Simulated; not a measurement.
# Eu2ZrSnO6 (Fm-3m): refractive index against wavelength

The refractive index of Eu2ZrSnO6 (Fm-3m) below the direct gap (2.92 eV on the mesh) is read from one computed spectrum, n = √(Re ε).

Symmetry: Fm-3m, No. 225, cubic system. Conventional cell: a = 8.296 Å, b = 8.296 Å, c = 8.296 Å, α = 90.00°, β = 90.00°, γ = 90.00°. Eu on site c has 12 O at 2.93 Å as nearest neighbours. Sn on site a is surrounded by 6 O at 2.06 Å. Zr on site b is surrounded by 6 O at 2.09 Å. O on site e is surrounded by 1 Sn at 2.06 Å and 1 Zr at 2.09 Å.

Method: PBE+U, independent particles, k-mesh 5×5×5 with interpolation inside its cells, Gaussian parameter 0.15 eV.

Launch of the response step: `dft run input.yaml --threads 4 --pin off --max-ram 8192MiB --backend cpu --events-out ev --progress --plain --runs-dir out`. The run took 4.7 min, on 4 threads of Arm Neoverse N1, with other jobs on the host.

```
wavelength (nm)  photon energy E (eV)       n
           2000                 0.620  2.2167
           1550                 0.800  2.2211
           1310                 0.946  2.2257
           1064                 1.165  2.2340
            850                 1.459  2.2484
            700                 1.771  2.2684
            633                 1.959       ?
```

In the single-oscillator model n² − 1 = E₀E_d/(E₀² − E²), so 1/(n² − 1) = E₀/E_d − E²/(E₀E_d) is linear in E².

Working, on the rows shown:

| x = E² (eV²) | y = 1/(n² − 1) |
| --- | --- |
| 0.384302 | 0.255509 |
| 0.639837 | 0.25424 |
| 0.895757 | 0.252925 |
| 1.35784 | 0.250579 |
| 2.12762 | 0.246591 |
| 3.13716 | 0.241217 |

Means: x̄ = 1.4238, ȳ = 0.25018. Σ(x − x̄)(y − ȳ) = -0.02808, Σ(x − x̄)² = 5.409. Slope = -0.02808 / 5.409 = -0.005191; intercept = ȳ − slope · x̄ = 0.25757. Turned back into n, the line misses the rows shown by at most 0.00025.

**Question.** What does the fit predict for the withheld row, and how well does it do?

**Answer.** At x = 3.8364 the line gives y = 0.23765, that is 2.2821. The run gave 2.2830, so the extrapolation is off by 0.00093, 1.4 % of the range in the table.

Refitted with all rows, the slope is -0.005239 and the intercept 0.25762. These give E₀ = √(intercept/−slope) = 7.01 eV and E_d = E₀/intercept = 27.2 eV; E₀ is 2.4 times the direct gap. The electronic limit at long wavelengths, without lattice vibrations, is n = √(1 + 1/intercept) = 2.209. Excitons are left out and so are local fields; PBE gaps are as a rule too small. Spin-orbit coupling is left out.

[Logs are printed without paths, hosts, clocks, repeated set-up lines and the standing remarks that a program may print on its own settings, such as how far it seeks lower states.]
